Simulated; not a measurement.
# KCo2Se2: which magnetic order is lowest, part 2 of 2

A self-consistent run ends on one state, which hangs on the start. Several orders of KCo2Se2 are therefore started and their energies compared.

Plane-wave spin-polarised DFT; first run at PBE with U = 3.5 eV on Co d; each input names its own settings.

So far, largest site moment (μB): step 3 (order 2, typed as antiferro +−) 1.85; step 4 (start 3: antiferro q=(0,0,1/2) +−+−) 1.82.

In doubt: couplings from runs with rigid moments are approximate, which bears on exchange couplings and what follows from them.

## Step 5: Start 4: antiferro q=(0,1/2,0) +−+−

Level of this step: PBE with U = 3.5 eV on Co d; plane-wave spin-polarised DFT, collinear, PAW, self-consistent single point; PAW set soft_1.

The density is converged from the given moments; the state reached depends on that start.

The shells start from the occupation matrices of the lowest run so far, in the hope that the orders share one orbital state.

The cell is doubled to 10 atoms to hold this order.

This run holds the same structure in another cell (b 7.217 → 14.434 Å, c 14.434 → 7.217 Å).

The input, input.yaml:

```yaml
crystal:
  lattice:
    - [-1.948806, 1.948806, 6.67027]
    - [3.897612, -3.897612, 13.34054]
    - [1.948806, 1.948806, -6.67027]
  atoms:
    - { symbol: K, position: [0.0, 0.0, 0.0] }
    - { symbol: K, position: [0.0, 0.5, 0.0] }
    - { symbol: Co, position: [0.25, 0.375, 0.5], spin: 3.0 }
    - { symbol: Co, position: [0.25, 0.875, 0.5], spin: -3.0 }
    - { symbol: Co, position: [0.75, 0.125, 0.5], spin: 3.0 }
    - { symbol: Co, position: [0.75, 0.625, 0.5], spin: -3.0 }
    - { symbol: Se, position: [0.349074, 0.174537, 0.0] }
    - { symbol: Se, position: [0.349074, 0.674537, 0.0] }
    - { symbol: Se, position: [0.650926, 0.325463, 0.0] }
    - { symbol: Se, position: [0.650926, 0.825463, 0.0] }
magnetization:
  spin_polarized: true
kpoints:
  mp_grid: { grid: [8, 4, 8] }
hamiltonian:
  xc: pbe
  hubbard:
    occupation_matrices:
      a1_more:
        matrix:
          - [0.9786, 0.0, 0.0, -0.0043, 0.0021]
          - [0.0, 0.9499, -0.0018, 0.0, 0.0]
          - [0.0, -0.0018, 0.9759, 0.0, 0.0]
          - [-0.0043, 0.0, 0.0, 0.9765, 0.0056]
          - [0.0021, 0.0, 0.0, 0.0056, 0.9729]
      a1_less:
        matrix:
          - [0.8709, 0.0, 0.0, 0.2373, 0.0863]
          - [0.0, 0.7413, 0.1103, 0.0, 0.0]
          - [0.0, 0.1103, 0.162, 0.0, 0.0]
          - [0.2373, 0.0, 0.0, 0.328, -0.2529]
          - [0.0863, 0.0, 0.0, -0.2529, 0.8548]
      a2_more:
        matrix:
          - [0.9786, 0.0, 0.0, -0.0043, 0.0021]
          - [0.0, 0.9499, -0.0018, 0.0, 0.0]
          - [0.0, -0.0018, 0.9759, 0.0, 0.0]
          - [-0.0043, 0.0, 0.0, 0.9765, 0.0056]
          - [0.0021, 0.0, 0.0, 0.0056, 0.9729]
      a2_less:
        matrix:
          - [0.8709, 0.0, 0.0, 0.2373, 0.0863]
          - [0.0, 0.7413, 0.1103, 0.0, 0.0]
          - [0.0, 0.1103, 0.162, 0.0, 0.0]
          - [0.2373, 0.0, 0.0, 0.328, -0.2529]
          - [0.0863, 0.0, 0.0, -0.2529, 0.8548]
    sites:
      - { site: 2, l: d, u_eff: 3.5, starting_ns: [{ spin: up, occupation_matrix: a1_more }, { spin: down, occupation_matrix: a1_less }] }
      - { site: 3, l: d, u_eff: 3.5, starting_ns: [{ spin: up, occupation_matrix: a1_less }, { spin: down, occupation_matrix: a1_more }] }
      - { site: 4, l: d, u_eff: 3.5, starting_ns: [{ spin: up, occupation_matrix: a2_more }, { spin: down, occupation_matrix: a2_less }] }
      - { site: 5, l: d, u_eff: 3.5, starting_ns: [{ spin: up, occupation_matrix: a2_less }, { spin: down, occupation_matrix: a2_more }] }
    projectors: ortho-atomic
  pseudopotentials: { kind: paw, paw: { folder: soft_1 } }
scf:
  occupations: { method: fermi_dirac, width: 0.05 }
  lower_state_search: "off"
checkpoint:
  write: ground.run
  compress: false
  write_wavefunctions: false
  write_every: 100000
```

Started as:

```bash
dft run input.yaml --threads 4 --pin off --max-ram 8192MiB --backend cpu --events-out ev --progress --plain --runs-dir out
```

Numbers of over 12 decimals in the logs are rounded to 6 here.

The log of the run:

```text
[...]
Crystal: 10 atoms, lattice volume = 202.661 Å³
Basis set: ecut = 420 eV, 3949 PW (Γ), FFT grids on a1+a3, a2+2a3, a3
Bands: 98, of which v1, the nominal top of the filled ones, is band 75 counted from 1 (74 counted from 0)
Symmetry: 2 space group operations
k-points: 132 of 256
[...]
Starting moments: Σ|m| = 12 μB on 4 of 10 sites
[...]
Free energy (F): -45453.619799 eV
[...]
Internal energy: -45453.598756 eV  (E = F + TS)
E sigma→0 (E₀):  -45453.609278 eV
Entropy (-TS):   -0.021042 eV (-2.104 meV/atom)
Fermi energy:    9.994198 eV
[...]
--- Specified on-site occupations, and those of the state reported ---
  electrons in the specified blocks: 31.2432 specified, 31.1792 found
[...]
Occupation matrices written to <dir>
[key lines of the parts left out:]
SCF converged after 38 iterations
Magnetization: 0.0000 μB (75.0000 up, 75.0000 down)
```

Wall time 2.2 min (4 threads of Arm Neoverse V2, shared host); peak memory 3.5 GiB.

The program warns that the typed orbital occupations were not kept in this run.

The run ends antiferromagnetic, with moments up to 1.89 μB.

## Step 6: Order 5, typed as antiferro +−

A self-consistent run from these starting moments shows which magnetic state they lead to.

An open shell under U can end in several orbital states, so this order is run again from the occupation matrices of the lowest run so far.

The input, input.yaml:

```yaml
crystal:
  lattice:
    - [-1.948806, 1.948806, 6.67027]
    - [1.948806, -1.948806, 6.67027]
    - [1.948806, 1.948806, -6.67027]
  atoms:
    - { symbol: K, position: [0.0, 0.0, 0.0] }
    - { symbol: Co, position: [0.25, 0.75, 0.5], spin: 3.0 }
    - { symbol: Co, position: [0.75, 0.25, 0.5], spin: -3.0 }
    - { symbol: Se, position: [0.349074, 0.349074, 0.0] }
    - { symbol: Se, position: [0.650926, 0.650926, 0.0] }
magnetization:
  spin_polarized: true
kpoints:
  mp_grid: { grid: [8, 8, 8] }
hamiltonian:
  xc: pbe
  hubbard:
    occupation_matrices:
      a1_more:
        matrix:
          - [0.9786, 0.0, 0.0, -0.0043, 0.0021]
          - [0.0, 0.9499, -0.0018, 0.0, 0.0]
          - [0.0, -0.0018, 0.9759, 0.0, 0.0]
          - [-0.0043, 0.0, 0.0, 0.9765, 0.0056]
          - [0.0021, 0.0, 0.0, 0.0056, 0.9729]
      a1_less:
        matrix:
          - [0.8709, 0.0, 0.0, 0.2373, 0.0863]
          - [0.0, 0.7413, 0.1103, 0.0, 0.0]
          - [0.0, 0.1103, 0.162, 0.0, 0.0]
          - [0.2373, 0.0, 0.0, 0.328, -0.2529]
          - [0.0863, 0.0, 0.0, -0.2529, 0.8548]
      a2_more:
        matrix:
          - [0.9786, 0.0, 0.0, -0.0043, 0.0021]
          - [0.0, 0.9499, -0.0018, 0.0, 0.0]
          - [0.0, -0.0018, 0.9759, 0.0, 0.0]
          - [-0.0043, 0.0, 0.0, 0.9765, 0.0056]
          - [0.0021, 0.0, 0.0, 0.0056, 0.9729]
      a2_less:
        matrix:
          - [0.8709, 0.0, 0.0, 0.2373, 0.0863]
          - [0.0, 0.7413, 0.1103, 0.0, 0.0]
          - [0.0, 0.1103, 0.162, 0.0, 0.0]
          - [0.2373, 0.0, 0.0, 0.328, -0.2529]
          - [0.0863, 0.0, 0.0, -0.2529, 0.8548]
    sites:
      - { site: 1, l: d, u_eff: 3.5, starting_ns: [{ spin: up, occupation_matrix: a1_more }, { spin: down, occupation_matrix: a1_less }] }
      - { site: 2, l: d, u_eff: 3.5, starting_ns: [{ spin: up, occupation_matrix: a2_less }, { spin: down, occupation_matrix: a2_more }] }
    projectors: ortho-atomic
  pseudopotentials: { kind: paw, paw: { folder: soft_1 } }
scf:
  occupations: { method: fermi_dirac, width: 0.05 }
  lower_state_search: "off"
checkpoint:
  write: ground.run
  compress: false
  write_wavefunctions: false
  write_every: 100000
```

The log of the run:

```text
[...]
Crystal: 5 atoms, lattice volume = 101.331 Å³
Basis set: ecut = 420 eV, 1971 PW (Γ), FFT grids on a1+a3, a2+a3, a3
Bands: 49, of which v1, the nominal top of the filled ones, is band 38 counted from 1 (37 counted from 0)
Symmetry: 2 space group operations
k-points: 150 of 512 (time reversal used)
[...]
Free energy (F): -22726.845299 eV
[...]
Internal energy: -22726.833422 eV  (E = F + TS)
E sigma→0 (E₀):  -22726.839360 eV
Entropy (-TS):   -0.011877 eV (-2.375 meV/atom)
Fermi energy:    10.026199 eV
[...]
--- Specified on-site occupations, and those of the state reported ---
  electrons in the specified blocks: 15.6216 specified, 15.6104 found
[...]
Occupation matrices written to <dir>
[key lines of the parts left out:]
SCF converged after 38 iterations
Magnetization: -0.0001 μB (37.5000 up, 37.5000 down)
```

Wall time 2.2 min (4 threads); peak memory 1.3 GiB.

The program warns that the typed orbital occupations were not kept in this run.

The run ends antiferromagnetic, with moments up to 1.85 μB.

It ends on the same state as the earlier run of this order.

## Step 7: Energies of the orders

Lowest of the starts tried; no proof of the ground state. Ranking, by row:

| typed order | final state | order kept | energy over the lowest (meV an atom) | energy (meV a magnetic atom) | largest moment (μB) | net moment (μB a cell) | atoms |
| --- | --- | --- | --- | --- | --- | --- | --- |
| antiferro q=(0,0,1/2) +-+- | antiferromagnetic | yes | 0 | 0 | 1.823 | 0 | 10 |
| antiferro +- | antiferromagnetic | yes | 5.986 | 14.96 | 1.849 | 0 | 5 |
| antiferro q=(0,1/2,0) +-+- | antiferromagnetic | yes | 13.07 | 32.66 | 1.89 | 0 | 10 |

## Step 8: Check by the couplings

Couplings from a run on the lowest state (rigid moments), for some of the shells:

| pair | distance (Å) | mean J (meV) | range within the shell (meV) |
| --- | --- | --- | --- |
| Co–Co | 2.76 | -5.78 | 16 |
| Co–Co | 3.90 | -2.67 | 6.7 |
| Co–Co | 5.51 | 0.261 | 0.082 |
| Co–Co | 6.16 | -0.336 | 1.5 |
| Co–Co | 6.67 | -0.529 | 0.98 |
| Co–Co | 7.22 | -0.0647 | 0.084 |
| Co–Co | 7.73 | -0.0523 | 0.21 |
| Co–Co | 7.80 | -0.0369 | 0.19 |

With E = −Σ J e·e over ordered pairs, summed pair by pair out to 10.26 Å, the orders cost (meV a magnetic atom):

| typed order | self-consistent | from the couplings |
| --- | --- | --- |
| antiferro q=(0,0,1/2) +-+- | 0.0 | 0.0 |
| antiferro +- | 15.0 | 25.5 |
| antiferro q=(0,1/2,0) +-+- | 32.7 | 55.3 |

## Step 9: What came out

```
lowest state found                : antiferromagnetic (typed antiferro q=(0,0,1/2) +−+−)
largest site moment in that state : 1.82 μB
net moment a cell in that state   : 0 μB
next state                        : antiferromagnetic, 15.0 meV a magnetic atom higher
```

In words: Of the runs that finished, the antiferromagnetic state from the start «antiferro q=(0,0,1/2) +−+−» lies lowest, with moments up to 1.82 μB, 15 meV a magnetic atom below the next, another antiferromagnetic state. The moments on Co change by no more than 4 % between the orders, so they keep their size. A coupling run on the lowest state with moments reads a negative rotation (-6.1 meV a cell at q = (0.42, -0.50, 0.17) of its cell, a point of a coarse mesh), so another order, collinear or not, may lie lower; for orders in the ranking the self-consistent energies outweigh this reading. Some runs did not keep the orbital occupations they were started from; how far that moves their energies was not tested. The couplings rank the orders as the self-consistent runs do; the largest miss is 22.7 meV, on an order at 32.7 meV. Not in the ranking, since the run did not finish: «ferro ++».

Caveats: Only free energies at a smearing of 0.05 eV are compared; with states at the Fermi level the differences shift at zero width. Only the starts of this study were tried; further patterns, canted and longer-period orders are not in the ranking. The cell is a computed entry of a database, at its computed volume; whether it is the phase that this substance takes at low temperature was not checked, so the results belong to this structure alone. The program's own search for lower states was off in the run that this rests on. This state has no gap, for one spin at least. Whether the real crystal is a metal was not checked: correlation or a distortion that this level or cell lacks can open a gap in such compounds, and a U can create order in a metal.

[Logs and program files are shortened in this print: banners, set-up blocks, solver, clock and traceback lines can be left out without a mark of their own.]

[Logs are printed without paths, hosts, clocks, repeated set-up lines and the standing remarks that a program may print on its own settings, such as how far it seeks lower states.]

[Hosts, paths, dates, database ids (printed as entryN), source tags and the programs' standing remarks are cut or masked in the printed files.]

[Where a cell is said to come from a database of computed structures, the database is the Materials Project.]
